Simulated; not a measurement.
# V_Rh (0) in a 56-atom cell of MgRh2O4 (Fd-3m), part 3 of 3

Wanted: the geometry of V_Rh at charge 0 in MgRh2O4 (Fd-3m), and the states that it brings. We take a cell of 56 host atoms with 1 Rh taken out.

Plane-wave PAW DFT, PBEsol; relaxation and single points of a defect supercell.

So far: Set-up; Geometry, PBEsol; Relaxation.

### Step 4. Single point

Level of this step: plane-wave PAW DFT, PBEsol; single point of a neutral defect supercell on the structure relaxed with PBEsol.

This run also reports how far each state near the gap is spread, and the spin density at the nuclei.

Input file q0_M3.point/input.yaml:

```yaml
crystal:
  checkpoint: "../q0_M3.relax_smeared.run"
  host: checkpoint
basis:
  ecutwfc: 420
  xc_grid: 2
hamiltonian:
  xc: pbesol
kpoints:
  mp_grid: { grid: [1, 1, 1] }
magnetization:
  spin_polarized: true
  initial_magnetization: 3
  spin_locking: { lock_magnetization: hard }
scf:
  occupations: { method: fermi_dirac, width: 0.01 }
  max_iter: 60
output:
  forces: true
  eigenvalues: true
  charged_corrections:
    epsilon: 7.23
    static_epsilon: 10.77
    defect_position: [0.375, 0.125, 0.375]
  eigenstates: { localisation: true }
  populations: true
  efg: {}
checkpoint:
  read: "../q0_M3.relax_smeared.run"
  write: "../q0_M3.point.run"
  compress: false
  write_wavefunctions: false
  write_every: 100000
```

Launch:

```sh
$ dft run input.yaml --threads 4 --pin off --max-ram 6594MiB --backend cpu --events-out ev --progress --plain --runs-dir out
```

Numbers of over 12 decimals in the logs are rounded to 6 here.

The program printed:

```text
[...]
crystal.checkpoint: the structure is that of <dir>, a `relax` run, at its step 17: its result, under pbesol at a charge of 0 e; 55 atoms read, 0 with a starting moment; crystal.structure_sha256 for this input is
Rh: output.efg is read without spin–orbit coupling, which moves field gradients at and beside such atoms by some per cent and up to a factor of two; PAW files take it under magnetization.noncollinear and magnetization.spin_orbit
[...]
Crystal: 55 atoms, lattice volume = 619.914 Å³
Basis set: ecut = 420 eV, 12149 PW (Γ), exchange–correlation on 120×120×120 points (8 copies of the dense FFT grid, shifted against one another)
Bands: 320, of which v1, the nominal top of the filled ones, is band 264 counted from 1 (263 counted from 0)
Symmetry: 1 space group operations
[...]
k-points: 1
[...]
Stability of the state it starts from, as read at its close in the collinear treatment: not read negative (Ritz values of 1 − χ₀K, real part plus size of imaginary part, from 0.81 to 0.86, by its mixing steps under no symmetry); [...]
[...]
SCF iter   1: F=—  HF=-128312.973423 eV  |F-HF|=—  |Δ(HF+E_count)|=         —  Δρ=7.79e-7 (↑2.85e-7 ↓7.79e-7)  dr2=9.74e-9  dr2_m=6.37e-10  M=3.000 μB ∫|m|=3.204 μB  β_m=0.30  ethr=5.82e-12  ⟨swp⟩=3.0  Hψ=1594  notcnv=0
[...]
spin=Collinear: Kerker preconditioning applied to the charge; magnetization (m = ρ↑ − ρ↓) channel mixes plain (no charge-response kernel on spin).
SCF iter   2: F=-128312.973423 eV  HF=-128312.973423 eV  |F-HF|=9.90e-10  |Δ(HF+E_count)|=  8.29e-10  Δρ=2.29e-7 (↑1.17e-7 ↓2.29e-7)  dr2=1.31e-9  dr2_m=5.77e-11  M=3.000 μB ∫|m|=3.204 μB  ethr=1.85e-12  ⟨swp⟩=2.0  Hψ=1168  notcnv=0
SCF 1 converged in 2 iterations: F = -128312.973423 eV  dr2 = 1.31e-9
[...]
SCF converged after 2 iterations
[...]
Magnetization: 3.0000 μB (265.0000 up, 262.0000 down)
Absolute magnetization: 3.1217 μB (∫|ρ↑−ρ↓|, with the PAW one-centre terms)
[...]
Per-site moments (μB) at R_I (Å): [(4.417353685163981e-5, 0.806943), (4.4278852716796105e-5, 0.806717), (4.357245446608349e-5, 0.806088), [... 52 left out ...]
Free energy (F): -128312.973423 eV
[...]
Internal energy: -128312.959187 eV  (E = F + TS)
E sigma→0 (E₀):  -128312.966305 eV
Entropy (-TS):   -0.014236 eV (-0.259 meV/atom)
Fermi energy:    11.620574 (↑ 12.116046, ↓ 11.433814) eV
[...]
--- Forces (eV/Å), atoms counted from 1 ---
  atom   1  Mg    -0.00249168     0.00141222    -0.00032682
  atom   2  Mg    -0.00250801     0.00038058    -0.00084776
  [... 7 atoms left out ...]
  atom  10  Rh    -0.00464151     0.00316524    -0.00347774
  [... 5 atoms left out ...]
  atom  16  Rh    -0.00430632     0.00305747     0.00968281
  [... 2 atoms left out ...]
  atom  19  Rh     0.00414333    -0.00285334    -0.00281921
  [... 2 atoms left out ...]
  atom  22  Rh     0.00066865     0.00278944     0.00000847
  [... 5 atoms left out ...]
  atom  28  O      0.00257101     0.00127580    -0.00205929
  [... 3 atoms left out ...]
  atom  32  O      0.00363740    -0.00164206     0.00111386
  [... 3 atoms left out ...]
  atom  36  O      0.00372839    -0.00106441     0.00127278
  [... 4 atoms left out ...]
  atom  41  O     -0.00142617    -0.00110690     0.00151635
  [... 2 atoms left out ...]
  atom  44  O     -0.00085738     0.00017952     0.00193387
  [... 9 atoms left out ...]
  atom  54  O     -0.00218250    -0.00235424     0.00313428
  [... 1 atom left out ...]
  max |Σ_I F_I| component: 4.18e-6 eV/Å
--- PAW observables at the nuclei: V_zz in 10²¹ V/m², potentials from the cell's mean, atoms counted from 1 ---
  [... 18 lines on atoms farther from the defect left out ...]
  atom  10  Rh V_zz =    -4.786750   η = 0.1252   by run symmetry: allowed
            electrostatic potential = -7017.146049 V   contact ρ = 788662.468116 e/Å³   contact ρ_s (e/Å³): all electrons -0.512707, valence -0.057625
  [... 10 lines on atoms farther from the defect left out ...]
  atom  16  Rh V_zz =    -4.281656   η = 0.0221   by run symmetry: allowed
[...]
atom  19  Rh V_zz =    -4.616739   η = 0.1048   by run symmetry: allowed
[...]
atom  22  Rh V_zz =    -4.662967   η = 0.1265   by run symmetry: allowed
[...]
atom  28  O  V_zz =    -7.632229   η = 0.6033   by run symmetry: allowed
[...]
atom  32  O  V_zz =    -7.566390   η = 0.6093   by run symmetry: allowed
[...]
atom  36  O  V_zz =    -7.538702   η = 0.6118   by run symmetry: allowed
[...]
atom  41  O  V_zz =    -7.134142   η = 0.6807   by run symmetry: allowed
[...]
atom  44  O  V_zz =    -7.092494   η = 0.6828   by run symmetry: allowed
[...]
atom  54  O  V_zz =    -7.249030   η = 0.6740   by run symmetry: allowed
[...]
--- Band table (eV) ---
[...]
--- Löwdin populations: 55 sites ---
  site symbol       q [e]    m [muB]
     0     Mg      8.4029    -0.0017
     1     Mg      8.4028    -0.0017
  [... 7 atoms left out ...]
     9     Rh     15.8967     0.2277
  [... 5 atoms left out ...]
    15     Rh     15.9065     0.2150
  [... 2 atoms left out ...]
    18     Rh     15.8960     0.2291
  [... 2 atoms left out ...]
    21     Rh     15.8962     0.2287
  [... 5 atoms left out ...]
    27      O      6.8113     0.1322
  [... 3 atoms left out ...]
    31      O      6.8099     0.1346
  [... 3 atoms left out ...]
    35      O      6.8093     0.1356
  [... 4 atoms left out ...]
    40      O      6.8031     0.1528
  [... 2 atoms left out ...]
    43      O      6.8025     0.1540
  [... 9 atoms left out ...]
    53      O      6.8047     0.1494
  [... 1 atom left out ...]
  spilling = 0.004512 (of n_electrons = 527.000000)
```

Run time: 13 s. Hardware: 4 threads of Arm Neoverse V2, shared host; peak memory 1.3 GiB; 48 s of CPU time.

States next to the filling edge at the first k-point, on the run's own zero (eigenstates.tsv). The participation number counts the atoms that a state is spread over, of 55; bands count from 0.

```csv
spin,band,energy (eV),occupation,participation,largest share on,share
down,257,11.347,1.00,17.8,Rh17,0.13
down,258,11.371,1.00,26.1,Rh20,0.09
down,259,11.371,1.00,23.0,Rh16,0.11
down,260,11.372,1.00,22.1,Rh13,0.09
down,261,11.432,0.55,22.2,Rh13,0.11
down,262,11.435,0.46,22.8,Rh15,0.09
down,263,11.793,0.00,14.0,Rh10,0.10
down,264,12.165,0.00,17.6,Rh9,0.08
down,265,12.483,0.00,28.0,Rh15,0.06
down,266,12.517,0.00,29.2,Rh9,0.06
down,267,12.696,0.00,31.8,Rh9,0.06
up,259,11.301,1.00,17.3,Rh17,0.14
up,260,11.326,1.00,17.6,Rh11,0.12
up,261,11.330,1.00,17.8,Rh13,0.12
up,262,11.330,1.00,16.6,Rh18,0.14
up,263,11.428,1.00,14.4,Rh10,0.11
up,264,11.806,1.00,16.3,Rh9,0.09
up,265,12.427,0.00,28.3,Rh10,0.05
up,266,12.469,0.00,28.2,Rh9,0.06
up,267,12.641,0.00,31.4,Rh9,0.06
up,268,12.642,0.00,31.4,Rh19,0.06
up,269,12.700,0.00,26.1,Rh16,0.08
```

Löwdin populations of the atoms near the centre, and their excess over far atoms of the same element, which can also hold differences between inequivalent host sites (the log counts sites from 0):

```csv
atom,distance from the centre (Å),electrons,excess
O32,2.28,6.810,-0.005
O44,2.28,6.802,-0.012
O54,2.28,6.805,-0.010
O28,2.28,6.811,-0.004
O36,2.29,6.809,-0.006
O41,2.29,6.803,-0.012
Rh22,2.98,15.896,-0.109
Rh10,2.99,15.897,-0.108
```

The largest moments in the atoms' spheres: Rh19 0.20, Rh22 0.20, Rh10 0.20, Rh16 0.19, Rh20 0.19, Rh9 0.18 μB.

Isotropic hyperfine couplings from the contact spin densities (Fermi contact term with core polarisation, no dipolar part), the largest:

```csv
atom,isotope,distance from the centre (Å),contact spin density (e/Å³),A (MHz)
Rh19,103Rh,2.99,-0.523,3.7
Rh22,103Rh,2.98,-0.520,3.6
Rh10,103Rh,2.99,-0.513,3.6
Rh9,103Rh,3.01,-0.372,2.6
Rh20,103Rh,3.02,-0.369,2.6
Rh16,103Rh,3.01,-0.367,2.6
O44,17O,2.28,0.0650,-1.9
O41,17O,2.29,0.0645,-1.9
O54,17O,2.28,0.0633,-1.9
O27,17O,3.55,0.0542,-1.6
```

From the caveats of place-levels on the PBEsol run of this state at the zone centre alone, each cut to its opening words:

- charge 0 (3 μB): its only k-point is the zone centre, where a defect's energies can be off by tenths of an eV or more
- charge 0 (3 μB): its alignment with the host at atomic sites is doubtful: the mean over the far sites moves by +0.0929 eV from their farther parts to their nearer, more than [...]
- charge 0 (3 μB): its displacements don't fall off away from the defect: farther atoms stand 0.015 Å off the host's places
- charge 0 (3 μB): its moments are held at its close (magnetization.spin_locking), by a field of 0.186 eV a Bohr magneton, and its energy and levels are of the state that this [...]
- charge 0 (3 μB): flagged: stability check not made

### Step 5. Summary of results

| Quantity | Value |
| --- | --- |
| charge | 0 |
| total moment | 3.00 μB, locked in the input |
| energy over the lowest state of this charge, uncorrected | 0.39 eV |
| energy gained in the first finished relaxation of this state as set up | 2.66 eV, from the randomly displaced start |
| largest displacement from the ideal sites | 0.27 Å |
| atoms nearest to the centre | O 2.28, O 2.28, O 2.28, O 2.28, O 2.29, O 2.29 Å |
| states at the filling edge | filled in part |
| largest moment in an atom's sphere | 0.20 μB on Rh19; 5 others come within a tenth of that |

At charge 0 the cell relaxes by 2.66 eV from its start (a figure that depends in part on that start) in its first finished relaxation; after the last one (PBEsol) atoms stand up to 0.27 Å from the ideal sites. place-levels (PBEsol) holds charge 0 at 1 μB (lowest) and 3 μB (0.39 eV over the lowest), and puts (+1/0) at 0.00 eV (with band filling) and (0/−1) at 0.28 eV above the valence top, with a gap of 1.05 eV. Another run of this charge, with another spin or start, lies 0.39 eV lower under PBEsol at the zone centre alone, so this is not the ground state. The energy fell by 2.656 eV from the randomly displaced start; against the sites as typed, O54 ends farthest off, by 0.27 Å, once the mean shift is taken out. Under PBEsol at the zone centre alone, some levels at the filling edge are filled in part, under a smearing of 0.01 eV. Fixed occupations did not converge here, and a width of 0.01 eV did. What this leaves open: sampling at the zone centre alone can move energies of charged and open-shell states by tenths of an eV or more in cells of this size; the images are only 8.5 Å apart; PBEsol makes the gap too small and tends to spread out bound carriers; spin–orbit coupling, which can matter with heavy atoms, is left out.

[Logs are printed without paths, hosts, clocks, repeated set-up lines and the standing remarks that a program may print on its own settings, such as how far it seeks lower states.]

[Hosts, paths, dates, database ids (printed as entryN), source tags and the programs' standing remarks are cut or masked in the printed files.]

[A defect's name tells the site on which it was built; relaxed atoms can leave that site.]

[For some hosts the program warned that the k-mesh of the response run may be too coarse for force constants and the static dielectric constant; such warnings are not shown here.]
